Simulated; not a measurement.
# Decaying states in the gap of BaH2, part 3 of 3

How good a tunnel barrier is BaH2, and along which direction does it leak most?

PBE DFT, plane waves, PAW files (the session's first sound run).

So far, gap on path (eV): step 2 (the bulk crystal and its band edges, PBE) 1.78; step 7 (PBEsol) 1.56.

## Step 8: Complex bands at another level

This step: PBEsol DFT, plane waves, PAW files; complex bands by layer matching along the plane's normal.

The complex bands at that level, over its own gap, at (0, 0) and (-0.3333, -0.5).

input.yaml

```yaml
crystal:
  lattice:
    - [4.4620250523, 0.0, 0.0]
    - [0.0, 6.05529259, 0.0]
    - [2.2310125262, 0.0, 3.8642270477]
  atoms:
    - { symbol: Ba, position: [0.6666666667, 0.25, 0.6666666667] }
    - { symbol: Ba, position: [0.3333333333, 0.75, 0.3333333333] }
    - { symbol: H, position: [0.3333333333, 0.25, 0.3333333333] }
    - { symbol: H, position: [0.6666666667, 0.75, 0.6666666667] }
    - { symbol: H, position: [0.0, 0.5, 0.0] }
    - { symbol: H, position: [0.0, 0.0, 0.0] }
kpoints:
  mp_grid: { grid: [6, 4, 6] }
scf:
  occupations: { method: fixed }
hamiltonian:
  xc: pbesol
output:
  eigenvalues: true
  transmission:
    leads: [[0, 0]]
    kpoints: [[0.0, 0.0], [-0.3333, -0.5]]
    e_range: [-1.0, 2.56]
    de: 0.07
```

Started as:

```
> dft run input.yaml --threads 2 --pin off --max-ram 4096MiB --backend cpu --events-out ev --progress --plain --runs-dir out
```

Numbers of over 12 decimals in the logs are rounded to 6 here.

The log of the run:

```text
[...]
Crystal: 6 atoms, lattice volume = 104.407 Å³
Basis set: ecut = 420 eV, 2055 PW (Γ)
Bands: 18, of which v1, the nominal top of the filled ones, is band 12 counted from 1 (11 counted from 0)
Symmetry: 24 space group operations
[...]
k-points: 21 of 144
[...]
SCF iter   1: F=—  HF=-11790.927566 eV  |F-HF|=—  |Δ(HF+E_count)|=         —  Δρ=7.04e-3  dr2=4.47e-2  ethr=1.77e-3  ⟨swp⟩=5.0  Hψ=1819  notcnv=0  defer=76
[...]
SCF iter   6: F=-11790.915634 eV  HF=-11790.915634 eV  |F-HF|=2.11e-9  |Δ(HF+E_count)|=   8.55e-8  Δρ=2.00e-6  dr2=3.98e-9  ethr=3.91e-10  ⟨swp⟩=7.9  Hψ=2259  notcnv=0
SCF 1 converged in 6 iterations: F = -11790.915634 eV  dr2 = 3.98e-9
[...]
transmission: 5 of 10 steps passed
transmission: 10 of 10 steps passed
SCF converged after 6 iterations
Free energy (F): -11790.915634 eV
[...]
Internal energy: -11790.915634 eV  (E = F + TS)
E sigma→0 (E₀):  -11790.915634 eV
Fermi energy:    6.078210 eV
[...]
--- Band table (eV; the first three rows and the last of 21) ---
  k-point 0: bands = [... 8 lower, 1.8246, 3.1922, 5.6454, 6.0782, 8.8732, 8.8732, 9.8555, 9.8555, ... 2 higher]
  k-point 1: bands = [... 8 lower, 2.2832, 3.4422, 5.3049, 5.3632, 9.2986, 9.3704, 9.4119, 9.5147, ... 2 higher]
  k-point 2: bands = [... 8 lower, 3.2451, 3.7992, 4.5474, 4.8237, 8.8836, 9.3859, 9.5822, 10.5040, ... 2 higher]
  k-point 20: bands = [... 8 lower, 4.3882, 4.3882, 4.6146, 4.6146, 7.6351, 7.6351, 10.4378, 10.4378, ... 2 higher]
--- Transmission ---
  basis      : 243 plane waves across, 5 finite elements along
  points     : 2, as listed
[...]
crystal 0  : H4Ba2, at the sites [0, 0], period 3.8642 Å: whole cells are its period
[...]
channels       : 0.000000e0 a spin
[...]
slowest decay  : 0.1704 /Å at (0.0000, 0.0000)
```

Elapsed: 1.7 min, on 2 threads of Arm Neoverse N1, shared host; peak memory 0.59 GiB.

Numbers from this step:

```yaml
level_to_which_the_leads_are_filled: 0.7784 eV from the Fermi level
decay_constant_at_the_filling_level_zone_centre: 0.1704 Å⁻¹
decay_constant_at_the_filling_level_slowest_listed_point: 0.1704 Å⁻¹
```

K parallel (0, 0); values up to 1.5 1/Å, a degenerate pair printed once or twice; energies at which all values exceed this have no row. Table of Im kz of the slowest decaying states by energy, zero at the highest filled level on the SCF mesh:

```
energy (eV)  decay 1 (Å⁻¹)  decay 2 (Å⁻¹)  decay 3 (Å⁻¹)  decay 4 (Å⁻¹)
      -1.00          0.284          0.505          0.762          0.849
      -0.86          0.301          0.508          0.750          0.839
      -0.72          0.315          0.509          0.737          0.828
      -0.58          0.327          0.509          0.723          0.818
      -0.44          0.338          0.508          0.709          0.807
      -0.30          0.174          0.347          0.506          0.695
      -0.16          0.246          0.355          0.502          0.680
      -0.02          0.299          0.362          0.498          0.665
       0.12         0.0826          0.343          0.369          0.494
       0.26          0.117          0.374          0.382          0.488
       0.40          0.139          0.379          0.421          0.482
       0.54          0.154          0.383          0.461          0.475
       0.68          0.166          0.387          0.467          0.509
       0.82          0.174          0.390          0.459          0.564
       0.96          0.180          0.393          0.450          0.544
       1.10          0.183          0.395          0.440          0.524
       1.24          0.185          0.396          0.429          0.503
       1.38          0.184          0.397          0.417          0.481
       1.52          0.182          0.398          0.405          0.457
       1.66          0.178          0.391          0.398          0.432
       1.80          0.172          0.376          0.398          0.406
       1.94          0.165          0.360          0.377          0.397
       2.08          0.155          0.343          0.345          0.396
       2.22          0.143          0.310          0.324          0.374
       2.36          0.127          0.270          0.301          0.303
       2.50          0.107          0.201          0.223          0.279
```

K parallel (-0.3333, -0.5); values up to 1.5 1/Å, a degenerate pair printed once or twice; energies at which all values exceed this have no row. The Im kz of the slowest decaying states by energy, zero at the highest filled level on the SCF mesh:

```
energy (eV)  decay 1 (Å⁻¹)  decay 2 (Å⁻¹)  decay 3 (Å⁻¹)  decay 4 (Å⁻¹)
      -1.00          0.284          0.482          0.849              -
      -0.86          0.299          0.504          0.504          0.844
      -0.72          0.310          0.518          0.838              -
      -0.58          0.317          0.528          0.830              -
      -0.44          0.322          0.534          0.821              -
      -0.30          0.325          0.538          0.538          0.811
      -0.16          0.325          0.540          0.801              -
      -0.02          0.324          0.540          0.791              -
       0.12          0.320          0.539          0.779              -
       0.26          0.314          0.536          0.767              -
       0.40          0.306          0.533          0.755              -
       0.54          0.295          0.501          0.501          0.555
       0.68          0.282          0.481          0.563          0.729
       0.82          0.266          0.465          0.567          0.716
       0.96          0.246          0.449          0.449          0.567
       1.10          0.221          0.434          0.565          0.687
       1.24          0.189          0.418          0.561          0.672
       1.38          0.145          0.402          0.556          0.657
       1.52         0.0681          0.385          0.549          0.641
       1.66          0.367          0.541          0.625              -
       1.80          0.347          0.532          0.608              -
       1.94          0.325          0.521          0.590              -
       2.08          0.300          0.509          0.572           1.49
       2.22          0.270          0.496          0.553          0.554
       2.36          0.233          0.481          0.534           1.46
       2.50          0.178          0.465          0.514           1.45
```

At the listed wavevectors the last open channel is at -0.02 eV and the next at +1.59 eV on the grid. At +0.75 eV, the grid energy nearest the filling level (the middle of the gap on the SCF mesh), the slowest state at the listed wavevectors decays with κ = 0.170 Å⁻¹, its amplitude falling by e over 5.9 Å; the first such run, plane (100), gave 0.190 Å⁻¹ over as many of its listed wavevectors.

## Step 9: A repeat with changed settings

This step: PBE DFT, plane waves, PAW files; complex bands by layer matching along the plane's normal; changed: output.transmission.kpoints = [[0, 0]], output.transmission.kmesh = [4, 4], scf.max_iter = 75.

This run repeats an earlier one, its twin (the complex run, plane (100)), with three settings changed (output.transmission.kpoints, scf.max_iter, output.transmission.kmesh; files written aside). The setting was drawn as a possible misstep, on purpose. Where the input is shown as a difference, that is against the step before, not the twin.

Edit input.yaml of step 8 so:

```diff
@@ -16,4 +16,5 @@
   occupations: { method: fixed }
+  max_iter: 75
 hamiltonian:
-  xc: pbesol
+  xc: pbe
 output:
@@ -22,4 +23,5 @@
     leads: [[0, 0]]
-    kpoints: [[0.0, 0.0], [-0.3333, -0.5]]
-    e_range: [-1.0, 2.56]
-    de: 0.07
+    kpoints: [[0, 0]]
+    e_range: [-1.0, 2.78]
+    de: 0.08
+    kmesh: [4, 4]
```

The log of the run:

```text
Error: inconsistent input (output.transmission.kmesh, output.transmission.kpoints): both name the wavevectors across the current: give one
```

Wall time 0.07 s (2 threads); peak memory 0.07 GiB.

The program refused the input before any cycle.

The program's message: “Error: inconsistent input (output.transmission.kmesh, output.transmission.kpoints): both name the wavevectors across the current: give one”

The change that led to it: output.transmission.kpoints = [[0, 0]] and output.transmission.kmesh = [4, 4].

## Step 10: Results

```json
{"band gap": "1.78 eV", "least decay constant at mid-gap, normal to (100)": "0.190 Å⁻¹", "least decay constant at mid-gap, normal to (001)": "0.245 Å⁻¹", "least decay constant on a mesh, normal to (100)": "0.188 Å⁻¹", "least decay constant on a mesh, normal to (001)": "0.246 Å⁻¹", "least decay constant, PBEsol": "0.170 Å⁻¹"}
```

What this shows: With PBE, the slowest decay at the wavevectors tried is κ = 0.190 Å⁻¹, normal to (100). Through such a film the transmission near mid-gap falls as exp(−2κd), a factor of ten every 6.1 Å. The decay depends on direction: 1.3 times faster normal to (001). A free electron under a barrier of half the gap would need a mass of 0.15 mₑ to decay at this rate. With PBEsol the gap goes from 1.78 to 1.56 eV and the decay constant, over the first 2 listed wavevectors, from 0.190 to 0.170 Å⁻¹. A semilocal functional narrows gaps, so real decay constants are likely larger.

[Logs are printed without paths, hosts, clocks, repeated set-up lines and the standing remarks that a program may print on its own settings, such as how far it seeks lower states.]

[Hosts, paths, dates, database ids (printed as entryN), source tags and the programs' standing remarks are cut or masked in the printed files.]
